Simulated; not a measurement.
## A frame of liquid (Cs,Rb)F from 1100 K, run at 300 K (78 atoms): a short ab initio trajectory

Aim: follow a frame of liquid (Cs,Rb)F from 1100 K, run at 300 K (78 atoms) for a short time with forces from DFT, then look at structure and electrons in the last frame.

Method: Kohn-Sham DFT, PBE, PAW (set soft_2), plane waves.

## 1. Set-up

The cell holds 78 atoms: 20 Cs, 19 Rb and 39 F. Its edges and angles: a = 13.773 Å, b = 13.773 Å, c = 13.773 Å, α = 90.0°, β = 90.0°, γ = 90.0°. 78 atoms (20 Cs, 19 Rb, 39 F) placed at random at 3.13 g/cm³, melted at 1600 K for 10 ps at fixed volume with the Lennard-Jones and Coulomb ion parameters for SPC/E (Joung and Cheatham, J. Phys. Chem. B 112, 9020 (2008)), full charges. Snapshot at the end of a hold of 15 ps at 1100 K and zero pressure.

What the set-up can't give: The network of bonds at the start is that of the classical potential that made the cell, and needn't be the one that DFT or experiment would give. The cell was made at 1100 K but the dynamics is set to 300 K: the trajectory isn't one at 1100 K. The ion parameters were fitted for water, not for melts, so the density of this cell may lie well off the real melt's. Only the Γ point is sampled, in a cell whose shortest periodic width is 14 Å. The levels lack spin–orbit coupling, which is large for the heavy elements here.

## 2. Dynamics started at 300 K

A Nosé–Hoover thermostat steers the temperature while disturbing the dynamics little. The time step is 1.0 fs.

The input, input.yaml:

```yaml
crystal:
  lattice:
    - [13.77283, 0.0, 0.0]
    - [0.0, 13.77283, 0.0]
    - [0.0, 0.0, 13.77283]
  atoms:
    - { symbol: Cs, position: [0.46524, 0.35703, 0.40198] }
    - { symbol: Cs, position: [0.44854, 0.04649, 0.63572] }
    - { symbol: Cs, position: [0.31076, 0.09107, 0.37672] }
    - { symbol: Cs, position: [0.95529, 0.36988, 0.66764] }
    - { symbol: Cs, position: [0.37354, 0.72998, 0.65527] }
    - { symbol: Cs, position: [0.63463, 0.58742, 0.15227] }
    - { symbol: Cs, position: [0.82627, 0.8113, 0.3569] }
    - { symbol: Cs, position: [0.8597, 0.97535, 0.69156] }
    - { symbol: Cs, position: [0.21721, 0.84584, 0.82417] }
    - { symbol: Cs, position: [0.03891, 0.63154, 0.94711] }
    - { symbol: Cs, position: [0.10458, 0.25481, 0.23015] }
    - { symbol: Cs, position: [0.51373, 0.34567, 0.12994] }
    - { symbol: Cs, position: [0.79919, 0.42556, 0.37223] }
    - { symbol: Cs, position: [0.76128, 0.24757, 0.78194] }
    - { symbol: Cs, position: [0.82303, 0.83589, 0.00462] }
    - { symbol: Cs, position: [0.06161, 0.12317, 0.93249] }
    - { symbol: Cs, position: [0.24809, 0.2226, 0.73055] }
    - { symbol: Cs, position: [0.00179, 0.97535, 0.21266] }
    - { symbol: Cs, position: [0.18514, 0.53444, 0.759] }
    - { symbol: Cs, position: [0.66788, 0.6745, 0.52116] }
    - { symbol: Rb, position: [0.27511, 0.40061, 0.01563] }
    - { symbol: Rb, position: [0.72357, 0.634, 0.8627] }
    - { symbol: Rb, position: [0.20057, 0.82519, 0.13032] }
    - { symbol: Rb, position: [0.72987, 0.14857, 0.16032] }
    - { symbol: Rb, position: [0.06764, 0.15569, 0.52432] }
    - { symbol: Rb, position: [0.41968, 0.66597, 0.3489] }
    - { symbol: Rb, position: [0.2085, 0.45593, 0.41452] }
    - { symbol: Rb, position: [0.57731, 0.96281, 0.30626] }
    - { symbol: Rb, position: [0.87529, 0.38307, 0.0404] }
    - { symbol: Rb, position: [0.00392, 0.58195, 0.21109] }
    - { symbol: Rb, position: [0.34208, 0.99503, 0.99065] }
    - { symbol: Rb, position: [0.60859, 0.24582, 0.55599] }
    - { symbol: Rb, position: [0.62104, 0.84884, 0.77791] }
    - { symbol: Rb, position: [0.44577, 0.67907, 0.9623] }
    - { symbol: Rb, position: [0.16324, 0.89702, 0.46468] }
    - { symbol: Rb, position: [0.96272, 0.67333, 0.58259] }
    - { symbol: Rb, position: [0.79826, 0.05215, 0.45426] }
    - { symbol: Rb, position: [0.5071, 0.49591, 0.6362] }
    - { symbol: Rb, position: [0.49316, 0.2855, 0.8821] }
    - { symbol: F, position: [0.79102, 0.97487, 0.26655] }
    - { symbol: F, position: [0.61941, 0.43543, 0.50503] }
    - { symbol: F, position: [0.55303, 0.68018, 0.68022] }
    - { symbol: F, position: [0.11865, 0.33539, 0.56258] }
    - { symbol: F, position: [0.97822, 0.56927, 0.7299] }
    - { symbol: F, position: [0.41062, 0.23334, 0.53898] }
    - { symbol: F, position: [0.70334, 0.37242, 0.18571] }
    - { symbol: F, position: [0.13179, 0.92519, 0.97887] }
    - { symbol: F, position: [0.4354, 0.86225, 0.85837] }
    - { symbol: F, position: [0.16973, 0.66268, 0.26232] }
    - { symbol: F, position: [0.35381, 0.94033, 0.20357] }
    - { symbol: F, position: [0.64624, 0.77381, 0.98002] }
    - { symbol: F, position: [0.07785, 0.46171, 0.02354] }
    - { symbol: F, position: [0.86379, 0.19588, 0.58911] }
    - { symbol: F, position: [0.59433, 0.17726, 0.03059] }
    - { symbol: F, position: [0.82908, 0.81658, 0.79532] }
    - { symbol: F, position: [0.11792, 0.07407, 0.33205] }
    - { symbol: F, position: [0.97811, 0.97103, 0.49136] }
    - { symbol: F, position: [0.34024, 0.56359, 0.55421] }
    - { symbol: F, position: [0.94201, 0.24803, 0.8291] }
    - { symbol: F, position: [0.61543, 0.11233, 0.69806] }
    - { symbol: F, position: [0.83334, 0.63023, 0.40147] }
    - { symbol: F, position: [0.13858, 0.76386, 0.59893] }
    - { symbol: F, position: [0.20674, 0.03841, 0.66604] }
    - { symbol: F, position: [0.47539, 0.48799, 0.00357] }
    - { symbol: F, position: [0.65499, 0.4306, 0.77491] }
    - { symbol: F, position: [0.83962, 0.59872, 0.04194] }
    - { symbol: F, position: [0.43402, 0.5017, 0.25056] }
    - { symbol: F, position: [0.26474, 0.6465, 0.87908] }
    - { symbol: F, position: [0.99146, 0.40087, 0.29935] }
    - { symbol: F, position: [0.31098, 0.36408, 0.82064] }
    - { symbol: F, position: [0.62469, 0.14608, 0.38506] }
    - { symbol: F, position: [0.97975, 0.80096, 0.1402] }
    - { symbol: F, position: [0.59044, 0.72428, 0.28838] }
    - { symbol: F, position: [0.26667, 0.16691, 0.92235] }
    - { symbol: F, position: [0.93866, 0.17103, 0.1042] }
    - { symbol: F, position: [0.37438, 0.90926, 0.5146] }
    - { symbol: F, position: [0.73648, 0.89165, 0.53761] }
    - { symbol: F, position: [0.29671, 0.27522, 0.28366] }
kpoints:
  mp_grid: { grid: [1, 1, 1] }
hamiltonian:
  xc: pbe
scf:
  occupations: { method: gaussian, width: 0.025 }
output:
  forces: true
md:
  timestep: 1.0
  n_steps: 88
  ensemble: nvt_nose_hoover
  temperature: 300
  initial_velocities: maxwell_boltzmann
  seed: 102
```

On the command line:

```sh
> dft run input.yaml --threads 4 --pin off --max-ram 8192MiB --backend cpu --events-out ev --progress --plain --runs-dir out
```

Numbers of over 12 decimals in the logs are rounded to 6 here.

The program printed:

```text
Warning: md: disabling space-group detection — thermal motion breaks the input geometry's symmetry, so no spatial operation reduces the k-mesh or symmetrises the density; time reversal is kept, so that k and −k are solved as one point where they differ and the mesh holds both, and exact exchange and, on two spinor components, a DFT+U term hold to it where the run has them: [...]
Engine: dft, x86_64-unknown-linux-gnu
Pseudopotentials: kind: paw
Pseudopotential: Cs, paw, valence charge 9, recommended cutoff 420 eV (normal), Cs.paw
Pseudopotential: Rb, paw, valence charge 9, recommended cutoff 420 eV (normal), Rb.paw
Pseudopotential: F, paw, valence charge 7, recommended cutoff 420 eV (normal), F.paw
[... 5 lines on functional and potentials left out ...]
Crystal: 78 atoms, lattice volume = 2612.580 Å³
Basis set: ecut = 420 eV, 50883 PW (Γ), exchange–correlation on 192×192×192 points (8 copies of the dense FFT grid, shifted against one another)
Bands: 390, of which v1, the nominal top of the filled ones, is band 312 counted from 1 (311 counted from 0)
Symmetry: 1 space group operations
k-points: 1
[... 7 lines on functional and potentials left out ...]
Initial density: superposition of atomic densities (neutral atoms: chi_scale 0, normalization atom), corrected by the library's trained network
Initial wavefunctions: pseudopotential atomic-orbital guess
Functional: x = pbe(κ = 0.804, μ = 0.219515), c = pbe(β = 0.066725)
SCF iter   1: F=—  HF=-207103.594717 eV  |F-HF|=—  |Δ(HF+E_count)|=         —  Δρ=1.17e-3  dr2=6.24e-2  ethr=1.77e-3  ⟨swp⟩=6.0  Hψ=1669  notcnv=0  defer=71
preconditioner: auto → Resta (q_TF=auto, 2.149 Å⁻¹)  ε∞=3.2  [insulator: Δε(μ)=3.246 eV  Ē_g=10.590 eV  σ=0.025 eV  W_gap=1.00  n_scr=460 (ndim 8)  ℏωp=15.7 eV  f_vac=0.253  D(μ)=0.00/eV (n_scr^D=0)  ε∞_Penn≈3.2]
SCF iter   2: F=—  HF=-207103.591211 eV  |F-HF|=—  |Δ(HF+E_count)|=   3.51e-3  Δρ=7.01e-4  dr2=1.88e-2  ethr=1.00e-5  ⟨swp⟩=3.0  Hψ=701  notcnv=0  defer=71
SCF iter   3: F=—  HF=-207103.589867 eV  |F-HF|=—  |Δ(HF+E_count)|=   1.34e-3  Δρ=3.45e-4  dr2=7.55e-3  ethr=3.01e-6  ⟨swp⟩=2.0  Hψ=618  notcnv=0  defer=71
SCF iter   4: F=—  HF=-207103.588284 eV  |F-HF|=—  |Δ(HF+E_count)|=   1.58e-3  Δρ=1.22e-4  dr2=6.26e-4  ethr=1.21e-6  ⟨swp⟩=2.0  Hψ=568  notcnv=0  defer=71
SCF iter   5: F=—  HF=-207103.588261 eV  |F-HF|=—  |Δ(HF+E_count)|=   2.33e-5  Δρ=9.97e-5  dr2=1.89e-4  ethr=1.00e-7  ⟨swp⟩=2.0  Hψ=584  notcnv=0  defer=71
SCF iter   6: F=—  HF=-207103.588247 eV  |F-HF|=—  |Δ(HF+E_count)|=   1.40e-5  Δρ=3.42e-5  dr2=2.46e-5  ethr=3.02e-8  ⟨swp⟩=2.0  Hψ=611  notcnv=0  defer=71
SCF iter   7: F=—  HF=-207103.590950 eV  |F-HF|=—  |Δ(HF+E_count)|=   2.70e-3  Δρ=6.54e-6  dr2=1.74e-6  ethr=3.94e-9  ⟨swp⟩=2.0  Hψ=688  notcnv=0  defer=71
SCF iter   8: F=—  HF=-207103.590951 eV  |F-HF|=—  |Δ(HF+E_count)|=   9.11e-7  Δρ=6.74e-6  dr2=8.23e-7  ethr=2.79e-10  ⟨swp⟩=2.0  Hψ=612  notcnv=0  defer=71
SCF iter   9: F=-207103.590951 eV  HF=-207103.590951 eV  |F-HF|=1.08e-8  |Δ(HF+E_count)|=   1.46e-7  Δρ=1.22e-6  dr2=4.45e-8  ethr=1.25e-11  ⟨swp⟩=3.0  Hψ=1435  notcnv=0
SCF 1 converged in 9 iterations: F = -207103.590951 eV  dr2 = 4.45e-8
  greatest PAW one-centre occupation: 0.973 electrons in one spin orbital (limit 2), on the Rb atom at site 31 (counted from 0), in its partial waves of l = 0
md step     0: t =     0.00 fs  T =   300.0 K  F+E_penalty+E_count = -207103.59095117 eV  E_kin = 2.985906 eV  conserved = -207100.60504519 eV  (9 SCF iters)
[... from here on, the SCF cycles and remarks between the steps are left out ...]
md step     1: t =     1.00 fs  T =   300.6 K  F+E_penalty+E_count = -207103.59698004 eV  E_kin = 2.991933 eV  conserved = -207100.60504643 eV  (7 SCF iters)
md step     2: t =     2.00 fs  T =   301.6 K  F+E_penalty+E_count = -207103.60639695 eV  E_kin = 3.001346 eV  conserved = -207100.60504982 eV  (7 SCF iters)
md step     3: t =     3.00 fs  T =   302.8 K  F+E_penalty+E_count = -207103.61913845 eV  E_kin = 3.014075 eV  conserved = -207100.60505680 eV  (7 SCF iters)
md step     4: t =     4.00 fs  T =   304.4 K  F+E_penalty+E_count = -207103.63510559 eV  E_kin = 3.030022 eV  conserved = -207100.60506728 eV  (7 SCF iters)
md step     5: t =     5.00 fs  T =   306.3 K  F+E_penalty+E_count = -207103.65416489 eV  E_kin = 3.049051 eV  conserved = -207100.60507798 eV  (2 SCF iters)
md step     6: t =     6.00 fs  T =   308.5 K  F+E_penalty+E_count = -207103.67615018 eV  E_kin = 3.070993 eV  conserved = -207100.60508805 eV  (2 SCF iters)
md step     7: t =     7.00 fs  T =   311.0 K  F+E_penalty+E_count = -207103.70086516 eV  E_kin = 3.095646 eV  conserved = -207100.60509945 eV  (3 SCF iters)
md step     8: t =     8.00 fs  T =   313.8 K  F+E_penalty+E_count = -207103.72808635 eV  E_kin = 3.122778 eV  conserved = -207100.60511410 eV  (2 SCF iters)
md step     9: t =     9.00 fs  T =   316.7 K  F+E_penalty+E_count = -207103.75756660 eV  E_kin = 3.152137 eV  conserved = -207100.60513173 eV  (2 SCF iters)
md step    10: t =    10.00 fs  T =   319.8 K  F+E_penalty+E_count = -207103.78903904 eV  E_kin = 3.183448 eV  conserved = -207100.60515350 eV  (7 SCF iters)
md step    11: t =    11.00 fs  T =   323.2 K  F+E_penalty+E_count = -207103.82222125 eV  E_kin = 3.216425 eV  conserved = -207100.60517480 eV  (3 SCF iters)
md step    12: t =    12.00 fs  T =   326.6 K  F+E_penalty+E_count = -207103.85681949 eV  E_kin = 3.250769 eV  conserved = -207100.60519228 eV  (2 SCF iters)
md step    13: t =    13.00 fs  T =   330.2 K  F+E_penalty+E_count = -207103.89253320 eV  E_kin = 3.286168 eV  conserved = -207100.60520977 eV  (3 SCF iters)
md step    14: t =    14.00 fs  T =   333.8 K  F+E_penalty+E_count = -207103.92905905 eV  E_kin = 3.322308 eV  conserved = -207100.60522840 eV  (2 SCF iters)
md step    15: t =    15.00 fs  T =   337.5 K  F+E_penalty+E_count = -207103.96609509 eV  E_kin = 3.358878 eV  conserved = -207100.60524773 eV  (3 SCF iters)
md step    16: t =    16.00 fs  T =   341.2 K  F+E_penalty+E_count = -207104.00334456 eV  E_kin = 3.395573 eV  conserved = -207100.60526467 eV  (2 SCF iters)
md step    17: t =    17.00 fs  T =   344.8 K  F+E_penalty+E_count = -207104.04051952 eV  E_kin = 3.432097 eV  conserved = -207100.60527842 eV  (2 SCF iters)
md step    18: t =    18.00 fs  T =   348.5 K  F+E_penalty+E_count = -207104.07734400 eV  E_kin = 3.468160 eV  conserved = -207100.60529040 eV  (3 SCF iters)
md step    19: t =    19.00 fs  T =   352.0 K  F+E_penalty+E_count = -207104.11355702 eV  E_kin = 3.503490 eV  conserved = -207100.60530365 eV  (2 SCF iters)
md step    20: t =    20.00 fs  T =   355.5 K  F+E_penalty+E_count = -207104.14891528 eV  E_kin = 3.537827 eV  conserved = -207100.60532112 eV  (7 SCF iters)
md step    21: t =    21.00 fs  T =   358.8 K  F+E_penalty+E_count = -207104.18319498 eV  E_kin = 3.570946 eV  conserved = -207100.60533618 eV  (3 SCF iters)
md step    22: t =    22.00 fs  T =   362.0 K  F+E_penalty+E_count = -207104.21619392 eV  E_kin = 3.602636 eV  conserved = -207100.60534509 eV  (3 SCF iters)
md step    23: t =    23.00 fs  T =   365.0 K  F+E_penalty+E_count = -207104.24773305 eV  E_kin = 3.632704 eV  conserved = -207100.60535279 eV  (3 SCF iters)
[...]
md step    81: t =    81.00 fs  T =   413.8 K  F+E_penalty+E_count = -207105.20131948 eV  E_kin = 4.118572 eV  conserved = -207100.60519563 eV  (3 SCF iters)
md step    82: t =    82.00 fs  T =   416.0 K  F+E_penalty+E_count = -207105.23882108 eV  E_kin = 4.140900 eV  conserved = -207100.60519605 eV  (3 SCF iters)
md step    83: t =    83.00 fs  T =   418.3 K  F+E_penalty+E_count = -207105.27705225 eV  E_kin = 4.163709 eV  conserved = -207100.60519960 eV  (3 SCF iters)
md step    84: t =    84.00 fs  T =   420.7 K  F+E_penalty+E_count = -207105.31596692 eV  E_kin = 4.186961 eV  conserved = -207100.60520314 eV  (3 SCF iters)
md step    85: t =    85.00 fs  T =   423.0 K  F+E_penalty+E_count = -207105.35551474 eV  E_kin = 4.210612 eV  conserved = -207100.60520516 eV  (2 SCF iters)
md step    86: t =    86.00 fs  T =   425.5 K  F+E_penalty+E_count = -207105.39564101 eV  E_kin = 4.234609 eV  conserved = -207100.60520724 eV  (3 SCF iters)
md step    87: t =    87.00 fs  T =   427.9 K  F+E_penalty+E_count = -207105.43628676 eV  E_kin = 4.258902 eV  conserved = -207100.60520850 eV  (2 SCF iters)
md step    88: t =    88.00 fs  T =   430.4 K  F+E_penalty+E_count = -207105.47738889 eV  E_kin = 4.283430 eV  conserved = -207100.60521076 eV  (7 SCF iters)
SCF converged after 7 iterations
Free energy (F): -207105.477389 eV
Harris-Foulkes:  -207105.477389 eV  (|F-HF|=4.09e-8)
Internal energy: -207105.477389 eV  (E = F + TS)
E sigma→0 (E₀):  -207105.477389 eV
Fermi energy:    3.059644 eV
--- Per-component energies (eV) ---
  E_band       = -4419.530212
  E_kinetic    = 14575.954451
  E_local      = -48931.508412  (includes V_loc(G=0)·N_el)
  E_nonlocal   = 6746.287430
  E_hartree    = 18021.352414
  E_xc         = -9128.417078
  E_vxc        = -9180.125964  (∫ρ·V_xc dr)
  E_paw        = -158880.205597  (= ΣΔE_a)
  E_vpaw       = -3672.914740  (= ΣTr[D̂ρ^β])
  E_aug_tail   = 0.079902  (compensation charges beyond the density's cutoff)
  E_ewald      = -29509.020498
  E_smearing   = -0.000000  (= −TS)
  E_closure    = 0.000000  (closes the sum)
  Σ components = -207105.477389   (vs F -207105.477389, Δ=0.00e0)
--- Forces (eV/Å), atoms counted from 1 ---
  atom   1  Cs    -0.05695263    -0.21034284     0.78474924
  atom   2  Cs     0.05995479    -0.65709918     0.13169488
  atom   3  Cs     0.66403849     0.17265333    -0.17242979
  atom   4  Cs     0.08489742     0.18290378     0.15061201
  atom   5  Cs     0.30558787    -0.01284229    -0.33501508
  atom   6  Cs     0.16102920     0.00887330    -0.08305803
  atom   7  Cs    -0.33148226    -0.17735094     0.39732100
  atom   8  Cs    -0.20076666    -0.53107330    -0.04645506
  atom   9  Cs    -0.43212850     0.60252820     0.19853658
  atom  10  Cs    -0.03824431    -0.20270438    -0.23514347
  atom  11  Cs     0.10886586     0.13213102    -0.11935126
  atom  12  Cs     0.19491365    -0.13130480    -0.16051638
  atom  13  Cs     0.03872805     0.26276273     0.17227558
  atom  14  Cs    -0.14413247     0.43058129     0.55630307
[...]
atom  77  F      0.30921073     0.32311513    -0.17579532
  atom  78  F     -0.19904111     0.01621877    -0.10111653
  max |Σ_I F_I| component: 3.75e-5 eV/Å
--- MD trajectory: 88 steps, t = 0.0 → 88.0 fs ---
  final state: T = 430.4 K   F+E_penalty+E_count = -207105.47738889 eV   E_kin = 4.283430 eV
  conserved energy: peak-to-peak 3.237e-4 eV (4.150e-6 eV/atom) over 88.0 fs
```

The job ended after 6.7 min (4 threads of AMD EPYC 9R45, shared host; peak memory 3.3 GiB; 25 min of CPU time).

The program notes that it switched symmetry off.

The trajectory, sampled:

| time (fs) | T (K) | potential (meV/atom) | conserved (meV/atom) |
| --- | --- | --- | --- |
| 0.0 | 300 | 0.0 | 0.00 |
| 6.0 | 309 | -1.1 | 0.00 |
| 12.0 | 327 | -3.4 | 0.00 |
| 18.0 | 348 | -6.2 | 0.00 |
| 23.0 | 365 | -8.4 | 0.00 |
| 29.0 | 379 | -10.4 | 0.00 |
| 35.0 | 385 | -11.4 | 0.00 |
| 41.0 | 385 | -11.8 | 0.00 |
| 47.0 | 383 | -11.9 | 0.00 |
| 53.0 | 381 | -12.3 | 0.00 |
| 59.0 | 382 | -13.1 | 0.00 |
| 65.0 | 387 | -14.5 | 0.00 |
| 70.0 | 393 | -16.1 | 0.00 |
| 76.0 | 403 | -18.4 | 0.00 |
| 82.0 | 416 | -21.1 | 0.00 |
| 88.0 | 430 | -24.2 | 0.00 |

Mean square displacement from the first frame to the last: Cs 0.030 Å², Rb 0.080 Å², F 0.25 Å².

Table of mean square displacement by time lag:

| time lag (fs) | Cs (Å²) | F (Å²) | Rb (Å²) |
| --- | --- | --- | --- |
| 1.0 | 5.7e-6 | 5.3e-5 | 1.2e-5 |
| 2.0 | 2.3e-5 | 2.1e-4 | 4.7e-5 |
| 4.0 | 9.2e-5 | 8.5e-4 | 1.9e-4 |
| 6.0 | 2.1e-4 | 0.00192 | 4.2e-4 |
| 9.0 | 4.7e-4 | 0.00431 | 9.5e-4 |
| 11.0 | 7.0e-4 | 0.00642 | 0.00142 |
| 13.0 | 9.7e-4 | 0.00895 | 0.00198 |
| 15.0 | 0.00130 | 0.0119 | 0.00263 |
| 17.0 | 0.00166 | 0.0152 | 0.00337 |
| 18.0 | 0.00187 | 0.0170 | 0.00378 |
| 20.0 | 0.00230 | 0.0209 | 0.00466 |
| 24.0 | 0.00331 | 0.0298 | 0.00668 |
| 26.0 | 0.00389 | 0.0347 | 0.00782 |
| 27.0 | 0.00419 | 0.0373 | 0.00843 |
| 29.0 | 0.00483 | 0.0427 | 0.00969 |
| 31.0 | 0.00551 | 0.0484 | 0.0110 |
| 33.0 | 0.00623 | 0.0544 | 0.0125 |
| 35.0 | 0.00700 | 0.0606 | 0.0140 |
| 38.0 | 0.00822 | 0.0704 | 0.0164 |
| 40.0 | 0.00909 | 0.0772 | 0.0181 |
| 42.0 | 0.00999 | 0.0841 | 0.0199 |
| 44.0 | 0.0109 | 0.0912 | 0.0218 |

Over the second half of 88 fs the temperature averages 395 K, rising from about 382 to 419 K (means over the first and last quarter of that half). The conserved energy stays within 0.0042 meV/atom, peak to peak. From first frame to last F has the largest mean square displacement, 0.25 Å² at the end; the farthest move is 0.92 Å. The mean temperature of 395 K lies well off the 300 K of the input, so the thermostat hasn't yet brought the run to equilibrium. The run spans 0.09 ps, too short for its means to be equilibrium values.

(Part 1 of 2 ends here.)

[Logs are printed without paths, hosts, clocks, repeated set-up lines and the standing remarks that a program may print on its own settings, such as how far it seeks lower states.]

[Hosts, paths, dates, database ids (printed as entryN), source tags and the programs' standing remarks are cut or masked in the printed files.]
